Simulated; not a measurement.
# MgB2C2 (Pnnm): V_C-H, q = +3

Wanted: the geometry of V_C-H at charge +3 in MgB2C2 (Pnnm), and the states that it brings. We take a cell of 80 host atoms with 1 C taken out and 1 H put in.

Calculated with an electronic-structure code; plane-wave PAW DFT, PBEsol; relaxation and single points of a defect supercell at fixed charge in a uniform background.

### Step 1. Set-up

The cell holds 80 atoms: 16 Mg, 32 B, 31 C and 1 H. Its edges and angles: a = 8.529 Å, b = 8.529 Å, c = 11.064 Å, α = 90.0°, β = 90.0°, γ = 65.6°. It derives from MgB2C2 (space group Pnnm). Nearest the centre at fractional (0.497, 0.283, 0.625): H80 at 0.13 Å, B45 at 1.57 Å, B71 at 1.59 Å, B52 at 1.59 Å, Mg63 at 2.32 Å, Mg44 at 2.32 Å, Mg42 at 2.40 Å, C76 at 2.72 Å. The cell carries charge +3.

As a file:

```xyz
80
Lattice="4.6170 7.1710 0.0000 -4.6170 7.1710 0.0000 0.0000 0.0000 11.0636" Properties=species:S:1:pos:R:3 pbc="T T T"
Mg   -2.3085    3.5855    1.3829
Mg    2.3085    3.5855    1.3829
Mg    0.0000    0.0000    0.0000
Mg    0.0000    7.1710    0.0000
B    -0.5350    5.2320    1.3829
B    -0.5350   12.4030    1.3829
B     0.5350    1.9390    1.3829
B     0.5350    9.1100    1.3829
B    -1.7735    8.8175    0.0000
B     2.8435    8.8175    0.0000
B    -2.8435    5.5245    0.0000
B     1.7735    5.5245    0.0000
C    -0.9958    1.5835    1.3829
C    -0.9958    8.7545    1.3829
C     0.9958    5.5875    1.3829
C     0.9958   12.7585    1.3829
C    -1.3128    5.1690    0.0000
C     3.3043    5.1690    0.0000
C    -3.3043    9.1730    0.0000
C     1.3128    9.1730    0.0000
Mg   -2.3085    3.5855    4.1488
Mg    2.3085    3.5855    4.1488
Mg    0.0000    0.0000    2.7659
Mg    0.0000    7.1710    2.7659
B    -0.5350    5.2320    4.1488
B    -0.5350   12.4030    4.1488
B     0.5350    1.9390    4.1488
B     0.5350    9.1100    4.1488
B    -1.7735    8.8175    2.7659
B     2.8435    8.8175    2.7659
B    -2.8435    5.5245    2.7659
B     1.7735    5.5245    2.7659
C    -0.9958    1.5835    4.1488
C    -0.9958    8.7545    4.1488
C     0.9958    5.5875    4.1488
C     0.9958   12.7585    4.1488
C    -1.3128    5.1690    2.7659
C     3.3043    5.1690    2.7659
C    -3.3043    9.1730    2.7659
C     1.3128    9.1730    2.7659
Mg   -2.3085    3.5855    6.9147
Mg    2.3085    3.5855    6.9147
Mg    0.0000    0.0000    5.5318
Mg    0.0000    7.1710    5.5318
B    -0.5350    5.2320    6.9147
B    -0.5350   12.4030    6.9147
B     0.5350    1.9390    6.9147
B     0.5350    9.1100    6.9147
B    -1.7735    8.8175    5.5318
B     2.8435    8.8175    5.5318
B    -2.8435    5.5245    5.5318
B     1.7735    5.5245    5.5318
C    -0.9958    1.5835    6.9147
C    -0.9958    8.7545    6.9147
C     0.9958   12.7585    6.9147
C    -1.3128    5.1690    5.5318
C     3.3043    5.1690    5.5318
C    -3.3043    9.1730    5.5318
C     1.3128    9.1730    5.5318
Mg   -2.3085    3.5855    9.6806
Mg    2.3085    3.5855    9.6806
Mg    0.0000    0.0000    8.2977
Mg    0.0000    7.1710    8.2977
B    -0.5350    5.2320    9.6806
B    -0.5350   12.4030    9.6806
B     0.5350    1.9390    9.6806
B     0.5350    9.1100    9.6806
B    -1.7735    8.8175    8.2977
B     2.8435    8.8175    8.2977
B    -2.8435    5.5245    8.2977
B     1.7735    5.5245    8.2977
C    -0.9958    1.5835    9.6806
C    -0.9958    8.7545    9.6806
C     0.9958    5.5875    9.6806
C     0.9958   12.7585    9.6806
C    -1.3128    5.1690    8.2977
C     3.3043    5.1690    8.2977
C    -3.3043    9.1730    8.2977
C     1.3128    9.1730    8.2977
H     1.1176    5.6208    6.9147
```

Known beforehand: the electronic dielectric constant, (10.49, 6.47, 9.37), and the static one, (15.98, 10.31, 13.23), computed on the host (DFPT, PBEsol).

The cell's shortest repeat is 8.5 Å.

### Step 2. Geometry, PBEsol

The atoms start from small random displacements, which break the site symmetry. Forces are taken at the zone centre alone. The cell holds 3 electrons fewer than the neutral one, with a uniform background that keeps it neutral on the whole.

Contents of qp3.relax/input.yaml:

```yaml
crystal:
  lattice:
    - [4.61704896, 7.1710112, 0.0]
    - [-4.61704896, 7.1710112, 0.0]
    - [0.0, 0.0, 2.76589616]
  atoms:
    - { symbol: Mg, position: [0.0, 0.5, 0.5] }
    - { symbol: Mg, position: [0.5, 0.0, 0.5] }
    - { symbol: Mg, position: [0.0, 0.0, 0.0] }
    - { symbol: Mg, position: [0.5, 0.5, 0.0] }
    - { symbol: B, position: [0.30686491, 0.42274145, 0.5] }
    - { symbol: B, position: [0.80686491, 0.92274145, 0.5] }
    - { symbol: B, position: [0.19313509, 0.07725855, 0.5] }
    - { symbol: B, position: [0.69313509, 0.57725855, 0.5] }
    - { symbol: B, position: [0.42274145, 0.80686491, 0.0] }
    - { symbol: B, position: [0.92274145, 0.30686491, 0.0] }
    - { symbol: B, position: [0.07725855, 0.69313509, 0.0] }
    - { symbol: B, position: [0.57725855, 0.19313509, 0.0] }
    - { symbol: C, position: [0.00257364, 0.21824658, 0.5] }
    - { symbol: C, position: [0.50257364, 0.71824658, 0.5] }
    - { symbol: C, position: [0.49742636, 0.28175342, 0.5] }
    - { symbol: C, position: [0.99742636, 0.78175342, 0.5] }
    - { symbol: C, position: [0.21824658, 0.50257364, 0.0] }
    - { symbol: C, position: [0.71824658, 0.00257364, 0.0] }
    - { symbol: C, position: [0.28175342, 0.99742636, 0.0] }
    - { symbol: C, position: [0.78175342, 0.49742636, 0.0] }
  supercell: [1, 1, 4]
  defects:
    - { vacancy: 54 }
    - { interstitial: { symbol: H, position: [0.512938, 0.270882, 0.625] } }
total_charge: 3
basis:
  ecutwfc: 420
  xc_grid: 2
hamiltonian:
  xc: pbesol
kpoints:
  mp_grid: { grid: [1, 1, 1] }
scf:
  occupations: { method: fixed }
  max_iter: 80
output:
  forces: true
  charged_corrections:
    epsilon: [10.49, 6.47, 9.37]
    static_epsilon: [15.98, 10.31, 13.23]
    defect_position: [0.497092, 0.282568, 0.625]
relax:
  f_tol: 0.02
  max_steps: 80
  random_displacement: { seed: 5005 }
checkpoint:
  write: "../qp3.relax.run"
  compress: false
  write_wavefunctions: true
  write_every: 100000
```

Launch:

```bash
> dft run input.yaml --threads 4 --pin off --max-ram 6594MiB --backend cpu --events-out ev --progress --plain --runs-dir out
```

Numbers of over 12 decimals in the logs are rounded to 6 here.

The log of the run:

```text
[... repeated set-up lines and file paths are left out, and long positions are rounded to six places ...]
Engine: dft, x86_64-unknown-linux-gnu
Pseudopotentials: kind: paw
Pseudopotential: Mg, paw, valence charge 10, recommended cutoff 420 eV (normal), Mg.paw
Pseudopotential: B, paw, valence charge 3, recommended cutoff 420 eV (normal), B.paw
Pseudopotential: C, paw, valence charge 4, recommended cutoff 420 eV (normal), C.paw
Pseudopotential: H, paw, valence charge 1, recommended cutoff 420 eV (normal), H.paw
Functional definition: PBEsol
  exchange = pbesol_x
  correlation = pbesol_c
Crystal: 80 atoms, lattice volume = 732.606 Å³
Basis set: ecut = 420 eV, 14317 PW (Γ), exchange–correlation on 120×120×150 points (8 copies of the dense FFT grid, shifted against one another)
Bands: 269, of which v1, the nominal top of the filled ones, is band 189 counted from 1 (188 counted from 0)
Symmetry: 1 space group operations
k-points: 1
Non-local potential: Mg, projectors of the file, l = 0: 3, l = 1: 2, l = 2: 1
Non-local potential: B, projectors of the file, l = 0: 2, l = 1: 2, l = 2: 1
Non-local potential: C, projectors of the file, l = 0: 2, l = 1: 2, l = 2: 1
Non-local potential: H, projectors of the file, l = 0: 2, l = 1: 1
PAW form: soft (Blöchl's): semilocal exchange-correlation on the pseudo side does not see the compensation charge
PAW frozen core: Mg, regenerated for the run's functional, and the local potential with it (the file was generated under x = pbe(κ = 0.804, μ = 0.219515), c = pbe(β = 0.066725))
PAW frozen core: B, regenerated for the run's functional, and the local potential with it (the file was generated under x = pbe(κ = 0.804, μ = 0.219515), c = pbe(β = 0.066725))
PAW frozen core: C, regenerated for the run's functional, and the local potential with it (the file was generated under x = pbe(κ = 0.804, μ = 0.219515), c = pbe(β = 0.066725))
PAW one-centre angular grid: Mg, 110 points (default); XC on 64 Gauss nodes
PAW one-centre angular grid: B, 110 points (default); XC on 64 Gauss nodes
PAW one-centre angular grid: C, 110 points (default); XC on 64 Gauss nodes
PAW one-centre angular grid: H, 110 points (default); XC on 64 Gauss nodes
Initial density: superposition of atomic densities (neutral atoms scaled as one to the charged cell's electrons: chi_scale 0, normalization atom), corrected by the library's trained network
Initial wavefunctions: pseudopotential atomic-orbital guess
Functional: x = pbesol(κ = 0.804, μ = 0.123457), c = pbesol(β = 0.046)
SCF iter   1: F=—  HF=-43169.041031 eV  |F-HF|=—  |Δ(HF+E_count)|=         —  Δρ=1.78e-2  dr2=5.59e0  ethr=1.77e-3  ⟨swp⟩=5.0  Hψ=873  notcnv=0  defer=73
preconditioner: auto → Resta (q_TF=auto, 2.443 Å⁻¹)  ε∞=4.2  [insulator: Δε(μ)=0.438 eV  Ē_g=12.155 eV  n_scr=190 (ndim 8)  ℏωp=21.7 eV  f_vac=0.004  ε∞_Penn≈4.2]
SCF iter   2: F=—  HF=-43167.962185 eV  |F-HF|=—  |Δ(HF+E_count)|=    1.08e0  Δρ=9.29e-3  dr2=1.13e0  ethr=1.48e-3  ⟨swp⟩=2.0  Hψ=286  notcnv=0  defer=77
SCF iter   3: F=—  HF=-43167.756845 eV  |F-HF|=—  |Δ(HF+E_count)|=   2.05e-1  Δρ=4.84e-3  dr2=4.45e-1  ethr=2.99e-4  ⟨swp⟩=2.0  Hψ=277  notcnv=0  defer=78
SCF iter   4: F=—  HF=-43167.663908 eV  |F-HF|=—  |Δ(HF+E_count)|=   9.29e-2  Δρ=2.85e-3  dr2=1.84e-1  ethr=1.18e-4  ⟨swp⟩=3.0  Hψ=293  notcnv=0  defer=78
SCF iter   5: F=—  HF=-43167.660351 eV  |F-HF|=—  |Δ(HF+E_count)|=   3.56e-3  Δρ=1.63e-3  dr2=5.03e-2  ethr=4.86e-5  ⟨swp⟩=2.0  Hψ=207  notcnv=0  defer=78
SCF iter   6: F=—  HF=-43167.655546 eV  |F-HF|=—  |Δ(HF+E_count)|=   4.80e-3  Δρ=1.04e-3  dr2=2.31e-2  ethr=1.33e-5  ⟨swp⟩=1.0  Hψ=277  notcnv=0  defer=78
SCF iter   7: F=—  HF=-43167.653148 eV  |F-HF|=—  |Δ(HF+E_count)|=   2.40e-3  Δρ=5.39e-4  dr2=6.76e-3  ethr=6.12e-6  ⟨swp⟩=1.0  Hψ=196  notcnv=0  defer=77
SCF iter   8: F=—  HF=-43167.652673 eV  |F-HF|=—  |Δ(HF+E_count)|=   4.75e-4  Δρ=5.88e-5  dr2=5.62e-5  ethr=1.79e-6  ⟨swp⟩=2.0  Hψ=198  notcnv=0  defer=73
SCF iter   9: F=—  HF=-43167.652683 eV  |F-HF|=—  |Δ(HF+E_count)|=   1.01e-5  Δρ=3.34e-5  dr2=1.83e-5  ethr=1.49e-8  ⟨swp⟩=2.0  Hψ=320  notcnv=0  defer=75
SCF iter  10: F=-43167.652682 eV  HF=-43167.652682 eV  |F-HF|=1.84e-8  |Δ(HF+E_count)|=   1.53e-6  Δρ=6.77e-6  dr2=4.53e-7  ethr=2.65e-9  ⟨swp⟩=3.0  Hψ=628  notcnv=0
SCF 1 converged in 10 iterations: F = -43167.652682 eV  dr2 = 4.53e-7
  greatest PAW one-centre occupation: 1.000 electrons in one spin orbital (limit 2), on the Mg atom at site 2 (counted from 0), in its partial waves of l = 0
relax step   1: F+E_penalty+E_count = -43167.65268167 eV  Δ(F+E_penalty+E_count) = +0.000e0 eV  max|allowed force component| = 4.691e0 eV/Å  Δτ_max = 0.0000 Å  (10 SCF iters, dr2 threshold 1.00e-5 eV, accepted)
[... the SCF cycles and remarks between the steps are left out from here to the last step ...]
relax step   2: F+E_penalty+E_count = -43173.72194248 eV  Δ(F+E_penalty+E_count) = -6.069e0 eV  max|allowed force component| = 2.421e0 eV/Å  Δτ_max = 0.1412 Å  (6 SCF iters, dr2 threshold 1.00e-4 eV, accepted)
relax step   3: F+E_penalty+E_count = -43175.62047398 eV  Δ(F+E_penalty+E_count) = -1.899e0 eV  max|allowed force component| = 8.331e-1 eV/Å  Δτ_max = 0.1838 Å  (6 SCF iters, dr2 threshold 1.00e-4 eV, accepted)
relax step   4: F+E_penalty+E_count = -43175.82056270 eV  Δ(F+E_penalty+E_count) = -2.001e-1 eV  max|allowed force component| = 5.781e-1 eV/Å  Δτ_max = 0.2000 Å  (5 SCF iters, dr2 threshold 8.22e-5 eV, accepted)
relax step   5: F+E_penalty+E_count = -43175.87967215 eV  Δ(F+E_penalty+E_count) = -5.911e-2 eV  max|allowed force component| = 3.266e-1 eV/Å  Δτ_max = 0.1197 Å  (5 SCF iters, dr2 threshold 3.96e-5 eV, accepted)
relax step   6: F+E_penalty+E_count = -43175.90187108 eV  Δ(F+E_penalty+E_count) = -2.220e-2 eV  max|allowed force component| = 2.025e-1 eV/Å  Δτ_max = 0.0698 Å  (4 SCF iters, dr2 threshold 3.41e-5 eV, accepted)
relax step   7: F+E_penalty+E_count = -43175.89822001 eV  Δ(F+E_penalty+E_count) = +3.651e-3 eV  max|allowed force component| = 3.139e-1 eV/Å  Δτ_max = 0.0539 Å  (5 SCF iters, dr2 threshold 1.31e-5 eV, rejected (line search))
relax step   8: F+E_penalty+E_count = -43175.91026458 eV  Δ(F+E_penalty+E_count) = -8.394e-3 eV  max|allowed force component| = 7.166e-2 eV/Å  Δτ_max = 0.0264 Å  (7 SCF iters, accepted)
relax step   9: F+E_penalty+E_count = -43175.91137561 eV  Δ(F+E_penalty+E_count) = -1.111e-3 eV  max|allowed force component| = 4.227e-2 eV/Å  Δτ_max = 0.0113 Å  (5 SCF iters, dr2 threshold 6.43e-7 eV, accepted)
relax step  10: F+E_penalty+E_count = -43175.91152210 eV  Δ(F+E_penalty+E_count) = -1.465e-4 eV  max|allowed force component| = 2.489e-2 eV/Å  Δτ_max = 0.0128 Å  (5 SCF iters, accepted)
SCF iter   1: F=—  HF=-43175.911636 eV  |F-HF|=—  |Δ(HF+E_count)|=         —  Δρ=2.26e-4  dr2=3.84e-4  ethr=6.55e-7  ⟨swp⟩=4.0  Hψ=462  notcnv=0  defer=78
SCF iter   2: F=—  HF=-43175.911524 eV  |F-HF|=—  |Δ(HF+E_count)|=   1.13e-4  Δρ=1.10e-4  dr2=5.90e-5  ethr=1.02e-7  ⟨swp⟩=2.0  Hψ=278  notcnv=0  defer=73
SCF iter   3: F=—  HF=-43175.911669 eV  |F-HF|=—  |Δ(HF+E_count)|=   1.46e-4  Δρ=2.22e-5  dr2=2.53e-6  ethr=1.56e-8  ⟨swp⟩=2.0  Hψ=363  notcnv=0  defer=73
SCF iter   4: F=—  HF=-43175.911669 eV  |F-HF|=—  |Δ(HF+E_count)|=   1.91e-7  Δρ=5.29e-6  dr2=2.37e-7  ethr=6.68e-10  ⟨swp⟩=2.0  Hψ=369  notcnv=0  defer=73
SCF iter   5: F=-43175.911669 eV  HF=-43175.911669 eV  |F-HF|=2.86e-9  |Δ(HF+E_count)|=   3.57e-9  Δρ=1.59e-6  dr2=2.39e-8  ethr=2.65e-11  ⟨swp⟩=4.0  Hψ=697  notcnv=0
SCF 11 converged in 5 iterations: F = -43175.911669 eV  dr2 = 2.39e-8
relax step  11: F+E_penalty+E_count = -43175.91166919 eV  Δ(F+E_penalty+E_count) = -1.471e-4 eV  max|allowed force component| = 9.800e-3 eV/Å  Δτ_max = 0.0033 Å  (5 SCF iters, accepted)
NSCF: frozen V_eff on 1 k-points
the band table was solved once a step of the walk had ended and its energy, with any forces and stress, was formed, with the checks that follow a solve (1268 applications of the Hamiltonian). They found nothing against the state; [...]
SCF converged after 5 iterations
Free energy (F): -43175.911669 eV
Harris-Foulkes:  -43175.911669 eV  (|F-HF|=2.86e-9)
Internal energy: -43175.911669 eV  (E = F + TS)
E sigma→0 (E₀):  -43175.911669 eV
Fermi energy:    7.731869 eV
--- Per-component energies (eV) ---
  E_band       = -4915.004352
  E_kinetic    = 5566.704459
  E_local      = -30351.227958  (includes V_loc(G=0)·N_el)
  E_nonlocal   = 2744.011690
  E_hartree    = 10743.856948
  E_xc         = -2965.683871
  E_vxc        = -3659.896455  (∫ρ·V_xc dr)
  E_paw        = -9858.303736  (= ΣΔE_a)
  E_vpaw       = -702.311550  (= ΣTr[D̂ρ^β])
  E_aug_tail   = -0.001016  (compensation charges beyond the density's cutoff)
  E_ewald      = -19057.334846
  E_core_change = 2.066662  (= ΣΔE_core)
  E_smearing   = -0.000000  (= −TS)
  E_closure    = -0.000000  (closes the sum)
  E_deformation_potential = 49.430011  (in the stress; not in F)
  Σ components = -43175.911669   (vs F -43175.911669, Δ=0.00e0)
--- Forces (eV/Å), atoms counted from 1 ---
  atom   1  Mg    -0.00089848     0.00161476     0.00003513
  atom   2  Mg     0.00092864     0.00252952     0.00018190
  [... 39 atoms left out ...]
  atom  42  Mg     0.00232446     0.00129737     0.00027016
  [... 1 atom left out ...]
  atom  44  Mg     0.00022464     0.00085602    -0.00152711
  atom  45  B     -0.00174111    -0.00012754    -0.00050405
  [... 6 atoms left out ...]
  atom  52  B     -0.00578939     0.00980009     0.00045763
  [... 3 atoms left out ...]
  atom  56  C      0.00092708     0.00105165     0.00401380
  [... 6 atoms left out ...]
  atom  63  Mg     0.00197342    -0.00228781    -0.00052113
  [... 7 atoms left out ...]
  atom  71  B     -0.00299194    -0.00080220    -0.00347644
  [... 4 atoms left out ...]
  atom  76  C     -0.00178742    -0.00069297    -0.00284451
  atom  77  C      0.00088449     0.00011754     0.00667210
  [... 2 atoms left out ...]
  atom  80  H     -0.00195892    -0.00213597     0.00182297
  max |Σ_I F_I| component: 6.17e-5 eV/Å
--- Charged-cell corrections in eV (Makov–Payne, q = +3.000 e, ε = [15.980, 10.310, 13.230]) ---
  F (periodic)     = -43175.911669  (uncorrected; the corrections below are reported, never added to it)
  E_corr1          = +1.536103  (monopole, q²α_M/2ε̄L, of the cell on which ε is isotropic)
  F Makov-Payne    = -43174.375567  (F + E_corr1; no measured alignment; for a localised charge, not one spread in a band: unchecked)
  no potential alignment in this run, which stands beside a crystal: run the host's input off dft write-host-input, and read the two finished runs by dft place-levels (neither reads a slab, a wire or a sheet, whose cell leaves a vacuum)
--- Band table (eV) ---
  k-point 0: bands = ["-67.0960", "-66.9950", "-66.9209", "-66.8996", [... 261 left out ...] "17.0790", "17.1454", "17.2193", "17.2368"]
--- Relaxed structure (11 steps of the walk, 10 accepted, 0 SCFs on fresh bases) ---
  F+E_penalty+E_count = -43175.91166919 eV   max|allowed force component| = 9.800e-3 eV/Å
  atoms:
    - { symbol: Mg, position: [-0.001258, 0.498123, 0.125443] }
    - { symbol: Mg, position: [0.500895, -0.002887, 0.125846] }
    [... 39 atoms left out ...]
    - { symbol: Mg, position: [0.506152, -0.012672, 0.625258] }
    [... 1 atom left out ...]
    - { symbol: Mg, position: [0.498743, 0.503876, 0.496049] }
    - { symbol: B, position: [0.277404, 0.457194, 0.624294] }
    [... 6 atoms left out ...]
    - { symbol: B, position: [0.588501, 0.186455, 0.487295] }
    [... 3 atoms left out ...]
    - { symbol: C, position: [0.221994, 0.501851, 0.498384] }
    [... 6 atoms left out ...]
    - { symbol: Mg, position: [0.498279, 0.505417, 0.753611] }
    [... 7 atoms left out ...]
    - { symbol: B, position: [0.605535, 0.175365, 0.781710] }
    [... 4 atoms left out ...]
    - { symbol: C, position: [0.223238, 0.500905, 0.751580] }
    - { symbol: C, position: [0.721692, 0.000762, 0.749087] }
    [... 2 atoms left out ...]
    - { symbol: H, position: [0.523953, 0.265230, 0.593353] }
```

It took 28 s on 4 threads of Intel Xeon Platinum 8375C at 2.90GHz (Ice Lake), shared host; peak memory 1 GiB.

The steps of the relaxation:

```
step  energy less that of the first step (eV)  largest force component (eV/Å)
   1                                   0.0000                          4.6914
   2                                  -6.0693                          2.4211
   3                                  -7.9678                          0.8331
   4                                  -8.1679                          0.5781
   5                                  -8.2270                          0.3266
   6                                  -8.2492                          0.2025
   7                                  -8.2455                          0.3139
   8                                  -8.2576                          0.0717
   9                                  -8.2587                          0.0423
  10                                  -8.2588                          0.0249
  11                                  -8.2590                          0.0098
```

Relaxation step 7 was tried and not accepted.

The atoms that moved most (Å, from the sites as typed, ahead of the random displacement, the mean shift of all atoms taken out):

```
atom      dx      dy      dz  length
 B71   0.207   0.076   0.350   0.413
 H80   0.071   0.039  -0.351   0.360
 B45  -0.301   0.037  -0.009   0.303
 B52   0.077   0.033  -0.141   0.164
Mg61   0.075  -0.086   0.040   0.121
Mg41  -0.074  -0.087  -0.001   0.114
 C54  -0.033  -0.097   0.002   0.102
Mg42   0.081  -0.046   0.002   0.093
```

The largest force component ends at 0.0098 eV/Å, within the tolerance of 0.02 eV/Å. The energy fell by 8.26 eV, counted from the randomly displaced start.

The atoms nearest to the centre after the run:

```
atom  distance (Å)
 H80         0.411
 B52         1.753
 B45         1.849
 B71         1.999
Mg44         2.371
Mg63         2.378
Mg42         2.487
 C76         2.699
 C56         2.708
 C57         2.734
 C77         2.742
```

Neighbours of the added atoms: H80: B52 1.35, B45 2.09, B71 2.23 Å.

[end of part 1 of 2]

[Logs are printed without paths, hosts, clocks, repeated set-up lines and the standing remarks that a program may print on its own settings, such as how far it seeks lower states.]

[Hosts, paths, dates, database ids (printed as entryN), source tags and the programs' standing remarks are cut or masked in the printed files.]

[A defect's name tells the site on which it was built; relaxed atoms can leave that site.]

[For some hosts the program warned that the k-mesh of the response run may be too coarse for force constants and the static dielectric constant; such warnings are not shown here.]
